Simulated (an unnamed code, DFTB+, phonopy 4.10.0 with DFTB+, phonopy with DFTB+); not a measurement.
# LiPb (Pm-3m): cheap methods against DFT phonons, part 3 of 3

What does a cheap method lose on the vibrations of LiPb (Pm-3m)?

unnamed code; DFT PBEsol, scalar-relativistic, plane waves, PAW (first level; the others are named where they enter).

So far, highest frequency (cm⁻¹): step 7 (force constants by phonopy, DFTB+ GFN1-xTB) 319.

The database entry behind the starting cell is an old determination (1941), so it need not match the best structure at ambient conditions.

## (11) From forces to phonons, DFTB+ GFN1-xTB (own cell)

Level of this step: GFN1-xTB tight binding, periodic (phonopy 4.10.0 with DFTB+).

phonons.py

```python
import numpy as np
import phonopy

ph = phonopy.load('phonopy_disp.yaml', produce_fc=False, is_nac=False)
f = np.load('forces.npy')
ph.forces = f - f.mean(axis=1, keepdims=True)
ph.produce_force_constants()
ph.symmetrize_force_constants()
ph.run_mesh([3, 3, 3], is_gamma_center=True)
m = ph.get_mesh_dict()
for q, w, x in zip(m['qpoints'], m['weights'], m['frequencies']):
    print('q', np.round(q, 4), 'weight', w, 'THz', np.round(x, 3))
ph.run_mesh([15, 15, 15], is_gamma_center=True)
ph.run_thermal_properties(temperatures=[100, 300], cutoff_frequency=0.05)
for t, F, S, C in zip(*ph.thermal_properties.thermal_properties):
    print(f'T {t:.0f} K  F {F:.3f} kJ/mol  S {S:.3f} J/K/mol  Cv {C:.3f} J/K/mol')
```

Run with:

```bash
python phonons.py
```

Log:

```text
<dir> DeprecationWarning: get_mesh_dict() is deprecated. Use the mesh property to access the Mesh result object; its qpoints, weights, frequencies, eigenvectors, and group_velocities attributes replace the dict keys.
  m = ph.get_mesh_dict()
q [0. 0. 0.] weight 1 THz [0.    0.    0.    5.013 5.013 5.013]
q [0.3333 0.     0.    ] weight 6 THz [-0.381  0.716  0.716  3.966  3.966  5.554]
q [0.3333 0.3333 0.    ] weight 12 THz [-1.308 -0.291  0.987  3.241  5.097  5.477]
q [0.3333 0.3333 0.3333] weight 8 THz [-0.489 -0.292 -0.292  4.729  4.729  5.084]
T 100 K  F 1.242 kJ/mol  S 34.833 J/K/mol  Cv 28.809 J/K/mol
T 300 K  F -9.936 kJ/mol  S 71.576 J/K/mol  Cv 36.089 J/K/mol
```

Worked out from the results:

```yaml
share_of_modes_beyond_3i_cm_minus1_on_the_dense_interpolated_mesh: 0.2526
lowest_frequency_on_the_path: -44.05 cm⁻¹
highest_optical_zone_centre_mode_no_lo_to_term: 167.2 cm⁻¹
lowest_optical_zone_centre_mode: 167.2 cm⁻¹
lowest_mode_on_the_q_mesh_acoustic_ones_at_the_zone_centre_apart: -43.62 cm⁻¹
```

No LO-TO term; unit eigenvectors of the mass-weighted matrix. The modes at Γ (shares of kinetic energy by element, %):

```
mode  frequency (cm⁻¹)  symmetry  Li %  Pb %
   1               0.0       T1u     3    97
   2               0.0       T1u     3    97
   3               0.0       T1u     3    97
   4             167.2       T1u    97     3
   5             167.2       T1u    97     3
   6             167.2       T1u    97     3
```

Frequencies (cm⁻¹) at each irreducible wavevector; negative means imaginary. Frequencies by wavevector:

| q (fractions) | star | mode 1 | mode 2 | mode 3 | mode 4 | mode 5 | mode 6 |
| --- | --- | --- | --- | --- | --- | --- | --- |
| 0 0 0 | 1 | 0 | 0 | 0 | 167.2 | 167.2 | 167.2 |
| 0.3333 0 0 | 6 | -12.72 | 23.88 | 23.88 | 132.3 | 132.3 | 185.3 |
| 0.3333 0.3333 0 | 12 | -43.62 | -9.69 | 32.91 | 108.1 | 170 | 182.7 |
| 0.3333 0.3333 0.3333 | 8 | -16.31 | -9.74 | -9.74 | 157.8 | 157.8 | 169.6 |

Phonopy, no LO-TO term. Phonon branches along the path, in cm⁻¹:

```
    point  branch 1  branch 2  branch 3  branch 4  branch 5  branch 6
        Γ         0         0         0       167       167       167
  halfway        -9        16        16       145       145       179
        X       -16        35        35       116       116       191
  halfway       -38       -19        38       104       158       190
        M       -44       -44        41        90       188       188
  halfway       -40        23        32       128       159       178
        Γ         0         0         0       167       167       167
  halfway       -28       -28        28       158       158       158
        R        35        35        35       163       163       163
  halfway       -38       -10        29       134       157       184
        X       -16        35        35       116       116       191
jump to R        35        35        35       163       163       163
  halfway       -28       -28        38       132       177       177
        M       -44       -44        41        90       188       188
```

The phonon branches as a text plot (rows in cm⁻¹):

```
    186 |    ***************                        ******    ***
    176 |  **        *    * ***                   **        **
    167 |**         *      **  ********  **********       **
    157 |  *                 ***    ** *******  ** **      *
    147 |   *      *          *       *           *  **
    137 |    *               *                     **       *
    127 |     *  **                                  ***     *
    118 |      ****         *                          ***    *
    108 |          *       *
     98 |           **   **                                    *
     88 |             ***                                       *
     78 |
     69 |
     59 |
     49 |
     39 |       ***********  *       ***       *         ********
     29 |     ** **        ** **    *   *   *** ********* *
     20 |   **              **  *          ***  **    *    *
     10 |  *       *          **** *     *        *  *
      0 |**                      **
    -10 |  ****            *     * *      **     * **
    -20 |      ***              *   **   **             **  *
    -29 |         * **    *   **      ***         **   *     *
    -39 |          ***********                      ***       ***
         Γ      X      M          Γ            R        X|R     M
```

The phonon density of states has structure finer than the step of the table below, so its rows give means over 10 cm⁻¹, whole bins alone (the curve runs from -54.1 to 206 cm⁻¹). Peaks (cm⁻¹: height): Li 149.1: 0.0403, 160.6: 0.0475, 185.2: 0.0592; Pb -37.7: 0.0740, 32.8: 0.0888.

Phonopy on the run's constants, 15x15x15 mesh, Gaussian sigma 2.0 cm-1. The phonon density of states by wavenumber; means over each step; values in 1/cm⁻¹/cell:

```
wavenumber (cm⁻¹)       Li       Pb
              -40  0.00247   0.0550
              -30  0.00166   0.0416
              -20   9.3e-4   0.0265
              -10   6.5e-4   0.0191
                0   1.6e-4  0.00458
               10   5.3e-4   0.0162
               20   7.1e-4   0.0271
               30   7.9e-4   0.0679
               40   1.5e-4   0.0318
               50        0   5.8e-5
               60        0        0
               70        0        0
               80   1.4e-6        0
               90  0.00159   2.4e-6
              100  0.00704   5.1e-5
              110   0.0142   1.9e-4
              120   0.0228   4.1e-4
              130   0.0240   6.5e-4
              140   0.0258   7.3e-4
              150   0.0327   9.1e-4
              160   0.0376  0.00119
              170   0.0420  0.00152
              180   0.0520  0.00172
              190   0.0321   7.6e-4
              200   6.7e-5   8.0e-7
```

The thermal lines of the log leave the imaginary modes out and are not taken as results.

The top of the spectrum, reached at another wavevector, goes from 265 cm⁻¹ in the first level to 191 cm⁻¹, in a cell 19.0 % larger, which alone would push it that way. An imaginary mode of 44i cm⁻¹ appears.

## (12) Side by side: unnamed-code PBEsol and DFTB+ GFN1-xTB (own cell)

Modes are paired by rank here, not by symmetry.

Worked out from the results:

```yaml
root_mean_square_difference: 81.92 cm⁻¹
largest_difference: 142.4 cm⁻¹
root_mean_square_difference_on_the_path: 78.4 cm⁻¹
largest_difference_on_the_path: 169.8 cm⁻¹
```

The 12 of 21 modes that differ most. Frequencies side by side:

```
q (reciprocal lattice)  mode  unnamed PBEsol (cm⁻¹)  DFTB+ GFN1-xTB (own cell) (cm⁻¹)
                 0 0 0     4                 256.5                             167.2
                 0 0 0     5                 256.5                             167.2
                 0 0 0     6                 256.5                             167.2
            0 0 0.3333     4                 240.6                             132.3
            0 0 0.3333     5                 240.6                             132.3
       0 0.3333 0.3333     4                 250.5                             108.1
       0 0.3333 0.3333     5                 250.9                               170
       0 0.3333 0.3333     6                 264.1                             182.7
  0.3333 0.3333 0.3333     1                  61.1                            -16.31
  0.3333 0.3333 0.3333     4                 242.2                             157.8
  0.3333 0.3333 0.3333     5                 242.2                             157.8
  0.3333 0.3333 0.3333     6                 264.1                             169.6
```

Lines: unnamed-code PBEsol. Phonon branches along the path, in cm⁻¹:

```csv
point,branch 1,branch 2,branch 3,branch 4,branch 5,branch 6
Γ,0,0,0,256,256,256
halfway,34,34,49,246,246,259
X,50,50,71,235,235,262
halfway,47,52,57,248,250,262
M,44,44,54,260,264,264
halfway,16,44,67,245,247,263
Γ,0,0,0,256,256,256
halfway,42,42,66,249,249,259
R,81,81,81,236,236,236
halfway,51,60,63,232,257,265
X,50,50,71,235,235,262
R,81,81,81,236,236,236
halfway,61,61,69,248,251,251
M,44,44,54,260,264,264
```

The same for DFTB+ GFN1-xTB (own cell):

| point | branch 1 | branch 2 | branch 3 | branch 4 | branch 5 | branch 6 |
| --- | --- | --- | --- | --- | --- | --- |
| Γ | 0 | 0 | 0 | 167 | 167 | 167 |
| X | -16 | 35 | 35 | 116 | 116 | 191 |
| M | -44 | -44 | 41 | 90 | 188 | 188 |
| Γ | 0 | 0 | 0 | 167 | 167 | 167 |
| R | 35 | 35 | 35 | 163 | 163 | 163 |
| X | -16 | 35 | 35 | 116 | 116 | 191 |
| R | 35 | 35 | 35 | 163 | 163 | 163 |
| M | -44 | -44 | 41 | 90 | 188 | 188 |

The first set of phonon branches as a text plot (rows in cm⁻¹):

```
    259 |****************************** ****      ********    ***
    246 |  ***    ***      *****    *********** ***    *   ***
    233 |     *****                         ***************
    220 |
    207 |
    194 |
    181 |
    169 |
    156 |
    143 |
    130 |
    117 |
    104 |
     91 |
     78 |                                   ******        ***
     66 |     ******       ***        ******     *********  ***
     53 |   ** ************** *      *   *         *******    ***
     40 |  ****      ******  * *    *   *                      **
     27 |  *               ** ***     **
     14 |**                     ** ***
      1 |*                   *   ***
    -12 |                     ***
    -25 |
    -38 |
         Γ      X      M          Γ            R         R      M
```

Differences on the mesh leave out the acoustic modes at Γ and count each listed wavevector once.

The largest difference on the solved modes is 142.4 cm⁻¹, 54 % of the first level's highest frequency, between 251 and 108 cm⁻¹ as paired by rank.

## (13) Relaxing the cell, DFTB+ GFN2-xTB

A level has its own equilibrium cell, which is sought here; levels that aren't relaxed below take the first one's cell. Extended tight binding keeps a minimal basis and fitted matrix elements, to save cost against DFT; its parameters were fitted to molecules.

This step: GFN2-xTB tight binding, periodic (DFTB+ 25.1).

relax.py

```python
import os
import numpy as np
from ase.io import read, write
from ase.units import Rydberg
from ase.calculators.dftb import Dftb
from ase.constraints import FixSymmetry
from ase.optimize import BFGS
from ase.filters import FrechetCellFilter

def calculator(label):
    return Dftb(label=label, directory=label, kpts={'size': (12, 12, 12), 'gamma': True}, Hamiltonian_='xTB', Hamiltonian_Method='GFN2-xTB', Hamiltonian_SCCTolerance=1e-8, Hamiltonian_MaxSCCIterations=200, Hamiltonian_Filling='Fermi { Temperature [K] = 1160 }', Hamiltonian_Mixer='Broyden { MixingParameter = 0.1 }')

atoms = read('POSCAR')
atoms.set_constraint(FixSymmetry(atoms))
atoms.calc = calculator('relax')
opt = BFGS(FrechetCellFilter(atoms), trajectory='relax.traj')
if not opt.run(fmax=0.002, steps=60):
    raise RuntimeError('relaxation not converged')
print('cell', atoms.cell.cellpar().round(4), 'volume per atom', round(atoms.get_volume() / len(atoms), 4))
atoms.set_constraint()
if not os.environ.get('OMPI_COMM_WORLD_RANK', '0').strip('0'):
    write('POSCAR_relaxed', atoms, format='vasp', direct=True, parallel=False)
```

POSCAR

```
Li Pb
 1.0000000000000000
     3.5150464433102764    0.0000000000000000    0.0000000000000000
     0.0000000000000000    3.5150464433102764    0.0000000000000000
     0.0000000000000000    0.0000000000000000    3.5150464433102764
 Li  Pb 
   1   1
Direct
  0.5000000000000000  0.5000000000000000  0.5000000000000000
  0.0000000000000000 -0.0000000000000000  0.0000000000000000
```

Run with:

```bash
OMP_NUM_THREADS=2 python relax.py
```

Log:

```text

```

The run was cut off at its time limit.

The time allotted to this level ran out, so this level gives no phonons.

## (14) All levels side by side

Results are set side by side.

No LO-TO term in any row. Ladder, by row:

```csv
level,volume (Å³/atom),highest (cm⁻¹),mean of the real modes (cm⁻¹),"deepest imaginary point, path included (cm⁻¹; 0: none)",zero-point energy (eV/cell),CPU time (s)
unnamed-code PBEsol,21.71,265.2,151.7,-10.3,–,321.6
DFTB+ GFN1-xTB,21.71,319.2,166.8,-34.2,–,–
DFTB+ GFN1-xTB (own cell),25.83,191,113.3,-44,–,–
```

The highest mode spans 191.0 to 319.2 cm⁻¹ over the rows.

## (15) What came out

| Property | Result |
| --- | --- |
| space group after relaxation | Pm-3m |
| volume per atom | 21.7 Å³ |
| highest optical zone-centre mode (no LO-TO term) (first level) | 256.5 cm⁻¹ |
| lowest mode on the q mesh (acoustic ones at the zone centre apart) (first level) | 31.2 cm⁻¹ |
| highest frequency, unnamed-code PBEsol | 265.2 cm⁻¹ |
| highest frequency, DFTB+ GFN1-xTB | 319.2 cm⁻¹ |
| highest frequency, DFTB+ GFN1-xTB (own cell) | 191 cm⁻¹ |

**Reading.** In the first level's cell, DFTB+ GFN1-xTB misses unnamed-code PBEsol by 8.6 % of its highest frequency (root mean square). Each in its own relaxed cell, DFTB+ GFN1-xTB misses unnamed-code PBEsol by 31 % of its highest frequency (root mean square). With unnamed-code PBEsol, LiPb is stable on the wavevectors solved, and its spectrum reaches 265 cm⁻¹. Imaginary modes count as negative numbers here; near zero a small change of the force constants moves a frequency far, so these shares overstate differences in soft modes and another measure could rank the levels otherwise. Where modes are paired by rank, a crossing of modes can hide larger changes than these shares show. No phonons were obtained from DFTB+ GFN2-xTB. Fitted and semiempirical models are trusted only near the systems that they were fitted to. These are harmonic frequencies at zero temperature: anharmonic shifts and linewidths and thermal expansion are left out. Spin-orbit coupling is left out, which can matter for the heavy elements here. In a metal the frequencies hang on the k mesh and the smearing, most of all near Kohn anomalies.

[Host names and launcher messages were left out of these logs when they were recorded.]

[Logs are printed without paths, hosts, clocks, repeated set-up lines and the standing remarks that a program may print on its own settings, such as how far it seeks lower states.]

[Hosts, paths, dates, database ids (printed as entryN), source tags and the programs' standing remarks are cut or masked in the printed files.]
